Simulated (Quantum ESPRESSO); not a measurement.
# C (Diamond): band edges against volume

How do the gap and the masses of C (Diamond) follow its volume? The cell was relaxed beforehand at this level; its volume lies 1.1 % under that of the starting entry.

Calculated with Quantum ESPRESSO 7.5; DFT PBEsol, scalar-relativistic, plane waves, GBRV ultrasoft pseudopotentials.

## (1) Starting point

The structure is cubic, space group Fd-3m (No. 227). Conventional cell: a = 3.554 Å, b = 3.554 Å, c = 3.554 Å, α = 90.00°, β = 90.00°, γ = 90.00°. Nearest to C lie 4 C at 1.54 Å.

## (2) Ground state

The ground state of the cell from which the strained cells are made.

File scf.in:

```
 &control
    calculation='scf',
    prefix='x',
    outdir='./tmp',
    pseudo_dir='./pseudo',
    tprnfor=.true.,
    tstress=.true.,
 /
 &system
    ibrav=0,
    nat=2,
    ntyp=1,
    ecutwfc=45.0,
    ecutrho=270.0,
    occupations='fixed',
    nbnd=6,
 /
 &electrons
    conv_thr=1.0d-12,
    mixing_beta=0.7,
    electron_maxstep=100,
 /
ATOMIC_SPECIES
 C      12.0110  C.upf
CELL_PARAMETERS angstrom
     0.000000000    1.777049355    1.777049355
     1.777049355    0.000000000    1.777049355
     1.777049355    1.777049355    0.000000000
ATOMIC_POSITIONS crystal
 C      0.500000000   0.500000000   0.500000000
 C      0.750000000   0.750000000   0.750000000
K_POINTS automatic
 8 8 8 0 0 0
```

The run is started by

```sh
> OMP_NUM_THREADS=1 mpirun -n 3 pw.x -nk 3 -in scf.in > scf.out
```

Log:

```text
Program PWSCF v.7.5

     This program is part of the open-source Quantum ESPRESSO suite
     for quantum simulation of materials; please cite
         "P. Giannozzi et al., J. Phys.:Condens. Matter 21 395502 (2009);
         "P. Giannozzi et al., J. Phys.:Condens. Matter 29 465901 (2017);
         "P. Giannozzi et al., J. Chem. Phys. 152 154105 (2020);
     in publications or presentations arising from this work. More details at

     Message from routine setup:
[...]
Total force =     0.000000     Total SCF correction =     0.000000

     Computing stress (Cartesian axis) and pressure

          total   stress  (Ry/bohr**3)                   (kbar)     P=        0.31
[...]
0.00000000   0.00000208   0.00000000            0.00        0.31        0.00
   0.00000000   0.00000000   0.00000208            0.00        0.00        0.31

     Writing all to output data dir ./tmp/x.save/ :
     XML data file, charge density, pseudopotentials, collected wavefunctions

   JOB DONE.
[key lines of the parts left out:]
!    total energy              =     -22.94753184 Ry
convergence has been achieved in   8 iterations
```

Run time: 3.1 s. Hardware: 3 MPI ranks of Intel Xeon at 2.80GHz (Skylake/Cascade Lake), shared host; peak memory 0.08 GiB.

A gap read on the k-mesh alone can miss the band edges.

This step gave:

* free energy: -312.2171 eV
* energy per atom: -156.1085 eV
* volume per atom: 5.612 Å³
* pressure: 0.031 GPa
* gap on the ground-state mesh: 4.037 eV

At this level the gap is 4.04 eV on the k-mesh of the self-consistent run, which can miss the band edges.

## (3) Cell, V/V0 = 1

The unstrained member of the series.

scf.in, as its differences from that of step 2:

```diff
@@ -14,7 +14,8 @@
     ecutrho=270.0,
-    occupations='fixed',
-    nbnd=6,
+    occupations='smearing',
+    smearing='gaussian',
+    degauss=0.001,
  /
  &electrons
-    conv_thr=1.0d-12,
+    conv_thr=1.0d-10,
     mixing_beta=0.7,
```

Log:

```text
[banner, memory and clock lines left out]
Program PWSCF v.7.5

     Message from routine setup:
     using ibrav=0 with symmetry is DISCOURAGED, use correct ibrav instead

     G-vector sticks info

     bravais-lattice index     =            0
     lattice parameter (alat)  =       4.7491  a.u.
     unit-cell volume          =      75.7400 (a.u.)^3
     number of atoms/cell      =            2
     number of atomic types    =            1
[...]
Total force =     0.000000     Total SCF correction =     0.000000

     Computing stress (Cartesian axis) and pressure

          total   stress  (Ry/bohr**3)                   (kbar)     P=        0.31
   0.00000211  -0.00000000  -0.00000000            0.31       -0.00       -0.00
  -0.00000000   0.00000211   0.00000000           -0.00        0.31        0.00
  -0.00000000   0.00000000   0.00000211           -0.00        0.00        0.31

     XML data file, charge density, pseudopotentials, collected wavefunctions
[key lines of the parts left out:]
!    total energy              =     -22.94753184 Ry
the Fermi energy is    16.0234 ev
convergence has been achieved in   6 iterations
```

Wall time 3 s (3 MPI ranks); peak memory 0.08 GiB; 7.3 s of CPU time.

The pressure is 0.03 GPa.

The run ends at a pressure of 0.03 GPa.

## (4) Band edges, V/V0 = 1

The curvature is taken from levels at small steps around each extremum, in 13 directions and at two step lengths.

File bands.in:

```
 &control
  verbosity = 'high'
    calculation='bands',
    prefix='x',
    outdir='./tmp',
    pseudo_dir='./pseudo',
 /
 &system
  nbnd = 12
    ibrav=0,
    nat=2,
    ntyp=1,
    ecutwfc=45.0,
    ecutrho=270.0,
    occupations='smearing',
    smearing='gaussian',
    degauss=0.001,
 /
 &electrons
  diago_full_acc = .true.
  diago_thr_init = 1.0d-9
    conv_thr=1.0d-10,
    mixing_beta=0.7,
    electron_maxstep=100,
 /
ATOMIC_SPECIES
 C      12.0110  C.upf
CELL_PARAMETERS angstrom
     0.000000000    1.777049355    1.777049355
     1.777049355    0.000000000    1.777049355
     1.777049355    1.777049355    0.000000000
ATOMIC_POSITIONS crystal
 C      0.500000000   0.500000000   0.500000000
 C      0.750000000   0.750000000   0.750000000
K_POINTS crystal
 106
   0.000000000  0.367315794  0.367315794 1
   0.000000000  0.378628841  0.378628841 1
   0.011313048  0.367315794  0.378628841 1
   0.011313048  0.378628841  0.367315794 1
   0.007999533  0.375315327  0.383314859 1
  -0.007999533  0.375315327  0.367315794 1
   0.007999533  0.383314859  0.375315327 1
  -0.007999533  0.367315794  0.375315327 1
      [... 98 more points cut here ...]
```

The run is started by

```sh
> OMP_NUM_THREADS=1 mpirun -n 3 pw.x -nk 3 -in bands.in > bands.out
```

Log:

```text
[banner, memory and clock lines left out]
Program PWSCF v.7.5

     Atomic positions and unit cell read from directory:
     ./tmp/x.save/

     Message from routine setup:
     using ibrav=0 with symmetry is DISCOURAGED, use correct ibrav instead

     G-vector sticks info

     bravais-lattice index     =            0
     lattice parameter (alat)  =       4.7491  a.u.
     unit-cell volume          =      75.7400 (a.u.)^3
     number of atoms/cell      =            2
     number of atomic types    =            1
     number of electrons       =         8.00
[...]
35.5877  36.9475  46.8979  47.5578

          k = 0.5195 0.0160 0.0000 (   387 PWs)   bands (ev):

    -3.2208   5.1708   7.7447   7.7548  17.5788  20.3038  28.5397  28.5610
    35.4442  36.8755  46.3835  47.7532

          k = 0.5195 0.0000 0.0160 (   387 PWs)   bands (ev):

    -3.2208   5.1708   7.7447   7.7548  17.5788  20.3038  28.5397  28.5610
    35.4442  36.8755  46.3835  47.7532

     [... levels at further points cut ...]
          k = 0.0069-0.0069-0.0069 (   387 PWs)   bands (ev):

    -8.1274  13.5025  13.5176  13.5176  19.0969  19.0969  19.1033  27.1525
    32.6321  40.0057  40.0057  40.8858

     XML data file, pseudopotentials, collected wavefunctions
```

Run time: 4.7 s. Hardware: 3 MPI ranks; peak memory 0.08 GiB.

Principal masses from central differences at 0.008 and 0.03 1/Å; none where several bands meet, where no mass tensor could be fitted or where the gap at the point is too small for a parabola; 0.04 and 0.08 1/Å away from Γ, extrapolated to zero step, since the plane-wave count jumps with k. Band extrema:

```csv
band,point,k1,k2,k3,valleys in the zone,degeneracy,E - E_VBM (eV),direct gap there (eV),m1 (m_e),m2 (m_e),m3 (m_e),DOS mass of one valley (m_e),conductivity mass (m_e),non-parabolicity (1/eV)
conduction,Γ-X 0.73,0,0.3673,0.3673,6,1,4.035,9.799,0.286,0.286,1.62,0.51,0.394,-
valence,Γ,0,0,0,1,3,0,5.568,-,-,-,-,-,-
```

The gap is 4.035 eV.

## (5) Cell, V/V0 = 0.98

The volume is imposed; shape and ions relax where symmetry leaves them free.

The cell differs from the one that the last finished run ended in (a 2.513 → 2.496 Å, b 2.513 → 2.496 Å, c 2.513 → 2.496 Å).

scf.in, as its differences from that of step 3:

```diff
@@ -26,5 +26,5 @@
 CELL_PARAMETERS angstrom
-     0.000000000    1.777049355    1.777049355
-     1.777049355    0.000000000    1.777049355
-     1.777049355    1.777049355    0.000000000
+     0.000000000    1.765122490    1.765122490
+     1.765122490    0.000000000    1.765122490
+     1.765122490    1.765122490    0.000000000
 ATOMIC_POSITIONS crystal
```

The run is started by

```sh
> OMP_NUM_THREADS=1 mpirun -n 3 pw.x -nk 3 -in scf.in > scf.out
```

Log:

```text
[banner, memory and clock lines left out]
Program PWSCF v.7.5

     Message from routine setup:
     using ibrav=0 with symmetry is DISCOURAGED, use correct ibrav instead

     G-vector sticks info

     bravais-lattice index     =            0
     lattice parameter (alat)  =       4.7172  a.u.
     unit-cell volume          =      74.2252 (a.u.)^3
     number of atoms/cell      =            2
     number of atomic types    =            1
[...]
Total force =     0.000000     Total SCF correction =     0.000000

     Computing stress (Cartesian axis) and pressure

          total   stress  (Ry/bohr**3)                   (kbar)     P=       94.49
   0.00064235   0.00000000   0.00000000           94.49        0.00        0.00
   0.00000000   0.00064235   0.00000000            0.00       94.49        0.00
   0.00000000   0.00000000   0.00064235            0.00        0.00       94.49

     XML data file, charge density, pseudopotentials, collected wavefunctions
[key lines of the parts left out:]
!    total energy              =     -22.94701211 Ry
the Fermi energy is    16.4840 ev
convergence has been achieved in   6 iterations
```

It took 2.7 s on 3 MPI ranks; peak memory 0.16 GiB.

The pressure is 9.45 GPa.

The run ends at a pressure of 9.45 GPa.

## (6) Band edges, V/V0 = 0.98

File bands.in:

```
 &control
  verbosity = 'high'
    calculation='bands',
    prefix='x',
    outdir='./tmp',
    pseudo_dir='./pseudo',
 /
 &system
  nbnd = 12
    ibrav=0,
    nat=2,
    ntyp=1,
    ecutwfc=45.0,
    ecutrho=270.0,
    occupations='smearing',
    smearing='gaussian',
    degauss=0.001,
 /
 &electrons
  diago_full_acc = .true.
  diago_thr_init = 1.0d-9
    conv_thr=1.0d-10,
    mixing_beta=0.7,
    electron_maxstep=100,
 /
ATOMIC_SPECIES
 C      12.0110  C.upf
CELL_PARAMETERS angstrom
     0.000000000    1.765122490    1.765122490
     1.765122490    0.000000000    1.765122490
     1.765122490    1.765122490    0.000000000
ATOMIC_POSITIONS crystal
 C      0.500000000   0.500000000   0.500000000
 C      0.750000000   0.750000000   0.750000000
K_POINTS crystal
 106
   0.000000000  0.367938131  0.367938131 1
   0.000000000  0.379175250  0.379175250 1
   0.011237119  0.367938131  0.379175250 1
   0.011237119  0.379175250  0.367938131 1
   0.007945843  0.375883974  0.383829817 1
  -0.007945843  0.375883974  0.367938131 1
   0.007945843  0.383829817  0.375883974 1
  -0.007945843  0.367938131  0.375883974 1
      [... 98 more points cut here ...]
```

The run is started by

```sh
> OMP_NUM_THREADS=1 mpirun -n 3 pw.x -nk 3 -in bands.in > bands.out
```

Log:

```text
[banner, memory and clock lines left out]
Program PWSCF v.7.5

     Atomic positions and unit cell read from directory:
     ./tmp/x.save/

     Message from routine setup:
     using ibrav=0 with symmetry is DISCOURAGED, use correct ibrav instead

     G-vector sticks info

     bravais-lattice index     =            0
     lattice parameter (alat)  =       4.7172  a.u.
     unit-cell volume          =      74.2252 (a.u.)^3
     number of atoms/cell      =            2
     number of atomic types    =            1
     number of electrons       =         8.00
[...]
36.3835  37.6576  47.6095  48.3089

          k = 0.5203 0.0159-0.0000 (   379 PWs)   bands (ev):

    -3.0394   5.4435   7.9958   8.0057  17.9950  20.7168  29.1852  29.2065
    36.2424  37.5822  47.0949  48.5088

          k = 0.5203-0.0000 0.0159 (   379 PWs)   bands (ev):

    -3.0394   5.4435   7.9958   8.0057  17.9950  20.7168  29.1852  29.2065
    36.2424  37.5822  47.0949  48.5088

     [... levels at further points cut ...]
          k = 0.0069-0.0069-0.0069 (   339 PWs)   bands (ev):

    -8.0321  13.8735  13.8886  13.8886  19.5234  19.5234  19.5300  27.9878
    33.2675  40.6039  40.6039  41.4888

     XML data file, pseudopotentials, collected wavefunctions
```

Wall time 4.5 s (3 MPI ranks); peak memory 0.16 GiB; 13 s of CPU time.

Principal masses from central differences at 0.008 and 0.03 1/Å; none where several bands meet, where no mass tensor could be fitted or where the gap at the point is too small for a parabola; 0.04 and 0.08 1/Å away from Γ, extrapolated to zero step, since the plane-wave count jumps with k. Band extrema:

```csv
band,point,k1,k2,k3,valleys in the zone,degeneracy,E - E_VBM (eV),direct gap there (eV),m1 (m_e),m2 (m_e),m3 (m_e),DOS mass of one valley (m_e),conductivity mass (m_e),non-parabolicity (1/eV)
conduction,Γ-X 0.74,0,0.3679,0.3679,6,1,4.08,9.964,0.286,0.286,1.64,0.511,0.394,-
valence,Γ,0,0,0,1,3,0,5.623,-,-,-,-,-,-
```

The gap is 4.080 eV, +45 meV against the first member of the series.

## (7) Cell, V/V0 = 1.02

The cell differs from the one that the last finished run ended in (a 2.496 → 2.530 Å, b 2.496 → 2.530 Å, c 2.496 → 2.530 Å).

scf.in, as its differences from that of step 5:

```diff
@@ -26,5 +26,5 @@
 CELL_PARAMETERS angstrom
-     0.000000000    1.765122490    1.765122490
-     1.765122490    0.000000000    1.765122490
-     1.765122490    1.765122490    0.000000000
+     0.000000000    1.788818237    1.788818237
+     1.788818237    0.000000000    1.788818237
+     1.788818237    1.788818237    0.000000000
 ATOMIC_POSITIONS crystal
```

The run is started by

```sh
> OMP_NUM_THREADS=1 mpirun -n 3 pw.x -nk 3 -in scf.in > scf.out
```

Log:

```text
[banner, memory and clock lines left out]
Program PWSCF v.7.5

     Message from routine setup:
     using ibrav=0 with symmetry is DISCOURAGED, use correct ibrav instead

     G-vector sticks info

     bravais-lattice index     =            0
     lattice parameter (alat)  =       4.7806  a.u.
     unit-cell volume          =      77.2548 (a.u.)^3
     number of atoms/cell      =            2
     number of atomic types    =            1
[...]
Total force =     0.000000     Total SCF correction =     0.000000

     Computing stress (Cartesian axis) and pressure

          total   stress  (Ry/bohr**3)                   (kbar)     P=      -85.56
  -0.00058162   0.00000000   0.00000000          -85.56        0.00        0.00
   0.00000000  -0.00058162   0.00000000            0.00      -85.56        0.00
   0.00000000   0.00000000  -0.00058162            0.00        0.00      -85.56

     XML data file, charge density, pseudopotentials, collected wavefunctions
[key lines of the parts left out:]
!    total energy              =     -22.94711908 Ry
the Fermi energy is    15.5788 ev
convergence has been achieved in   7 iterations
```

Elapsed: 2.8 s, on 3 MPI ranks; peak memory 0.16 GiB.

The pressure is -8.56 GPa.

The run ends at a pressure of -8.56 GPa.

## (8) Band edges, V/V0 = 1.02

File bands.in:

```
 &control
  verbosity = 'high'
    calculation='bands',
    prefix='x',
    outdir='./tmp',
    pseudo_dir='./pseudo',
 /
 &system
  nbnd = 12
    ibrav=0,
    nat=2,
    ntyp=1,
    ecutwfc=45.0,
    ecutrho=270.0,
    occupations='smearing',
    smearing='gaussian',
    degauss=0.001,
 /
 &electrons
  diago_full_acc = .true.
  diago_thr_init = 1.0d-9
    conv_thr=1.0d-10,
    mixing_beta=0.7,
    electron_maxstep=100,
 /
ATOMIC_SPECIES
 C      12.0110  C.upf
CELL_PARAMETERS angstrom
     0.000000000    1.788818237    1.788818237
     1.788818237    0.000000000    1.788818237
     1.788818237    1.788818237    0.000000000
ATOMIC_POSITIONS crystal
 C      0.500000000   0.500000000   0.500000000
 C      0.750000000   0.750000000   0.750000000
K_POINTS crystal
 106
   0.000000000  0.366517971  0.366517971 1
   0.000000000  0.377905941  0.377905941 1
   0.011387971  0.366517971  0.377905941 1
   0.011387971  0.377905941  0.366517971 1
   0.008052511  0.374570482  0.382622993 1
  -0.008052511  0.374570482  0.366517971 1
   0.008052511  0.382622993  0.374570482 1
  -0.008052511  0.366517971  0.374570482 1
      [... 98 more points cut here ...]
```

The run is started by

```sh
> OMP_NUM_THREADS=1 mpirun -n 3 pw.x -nk 3 -in bands.in > bands.out
```

Log:

```text
[banner, memory and clock lines left out]
Program PWSCF v.7.5

     Atomic positions and unit cell read from directory:
     ./tmp/x.save/

     Message from routine setup:
     using ibrav=0 with symmetry is DISCOURAGED, use correct ibrav instead

     G-vector sticks info

     bravais-lattice index     =            0
     lattice parameter (alat)  =       4.7806  a.u.
     unit-cell volume          =      77.2548 (a.u.)^3
     number of atoms/cell      =            2
     number of atomic types    =            1
     number of electrons       =         8.00
[...]
34.8206  36.2620  46.2039  46.8355

          k = 0.5183 0.0161 0.0000 (   391 PWs)   bands (ev):

    -3.4005   4.9133   7.5041   7.5144  17.1770  19.9070  27.9119  27.9332
    34.6751  36.1930  45.6905  47.0262

          k = 0.5183 0.0000 0.0161 (   391 PWs)   bands (ev):

    -3.4005   4.9133   7.5041   7.5144  17.1770  19.9070  27.9119  27.9332
    34.6751  36.1930  45.6905  47.0262

     [... levels at further points cut ...]
          k = 0.0070-0.0070-0.0070 (   405 PWs)   bands (ev):

    -8.2188  13.1449  13.1596  13.1596  18.6855  18.6855  18.6917  26.3452
    32.0195  39.4279  39.4279  40.3031

     XML data file, pseudopotentials, collected wavefunctions
```

Wall time 4.5 s (3 MPI ranks); peak memory 0.16 GiB.

Principal masses from central differences at 0.008 and 0.03 1/Å; none where several bands meet, where no mass tensor could be fitted or where the gap at the point is too small for a parabola; 0.04 and 0.08 1/Å away from Γ, extrapolated to zero step, since the plane-wave count jumps with k. Band extrema:

```csv
band,point,k1,k2,k3,valleys in the zone,degeneracy,E - E_VBM (eV),direct gap there (eV),m1 (m_e),m2 (m_e),m3 (m_e),DOS mass of one valley (m_e),conductivity mass (m_e),non-parabolicity (1/eV)
conduction,Γ-X 0.73,0,0.3665,0.3665,6,1,3.991,9.638,0.286,0.286,1.62,0.51,0.395,-
valence,Γ,0,0,0,1,3,0,5.514,-,-,-,-,-,-
```

The gap is 3.991 eV, -44 meV against the first member of the series.

## (9) Cell, V/V0 = 0.96

The cell differs from the one that the last finished run ended in (a 2.530 → 2.479 Å, b 2.530 → 2.479 Å, c 2.530 → 2.479 Å).

scf.in, as its differences from that of step 7:

```diff
@@ -26,5 +26,5 @@
 CELL_PARAMETERS angstrom
-     0.000000000    1.788818237    1.788818237
-     1.788818237    0.000000000    1.788818237
-     1.788818237    1.788818237    0.000000000
+     0.000000000    1.753032230    1.753032230
+     1.753032230    0.000000000    1.753032230
+     1.753032230    1.753032230    0.000000000
 ATOMIC_POSITIONS crystal
```

The run is started by

```sh
> OMP_NUM_THREADS=1 mpirun -n 3 pw.x -nk 3 -in scf.in > scf.out
```

Log:

```text
[banner, memory and clock lines left out]
Program PWSCF v.7.5

     Message from routine setup:
     using ibrav=0 with symmetry is DISCOURAGED, use correct ibrav instead

     G-vector sticks info

     bravais-lattice index     =            0
     lattice parameter (alat)  =       4.6849  a.u.
     unit-cell volume          =      72.7104 (a.u.)^3
     number of atoms/cell      =            2
     number of atomic types    =            1
[...]
Total force =     0.000000     Total SCF correction =     0.000000

     Computing stress (Cartesian axis) and pressure

          total   stress  (Ry/bohr**3)                   (kbar)     P=      197.80
   0.00134465  -0.00000000  -0.00000000          197.80       -0.00       -0.00
  -0.00000000   0.00134465   0.00000000           -0.00      197.80        0.00
  -0.00000000   0.00000000   0.00134465           -0.00        0.00      197.80

     XML data file, charge density, pseudopotentials, collected wavefunctions
[key lines of the parts left out:]
!    total energy              =     -22.94547115 Ry
the Fermi energy is    16.9616 ev
convergence has been achieved in   7 iterations
```

Wall time 2.7 s (3 MPI ranks); peak memory 0.16 GiB; 7.2 s of CPU time.

The pressure is 19.78 GPa.

The run ends at a pressure of 19.78 GPa.

[end of part 1 of 3]

[Launcher and loader lines and one remark on files are left out of these logs.]

[Logs are printed without paths, hosts, clocks, repeated set-up lines and the standing remarks that a program may print on its own settings, such as how far it seeks lower states.]

[Hosts, paths, dates, database ids (printed as entryN), source tags and the programs' standing remarks are cut or masked in the printed files.]
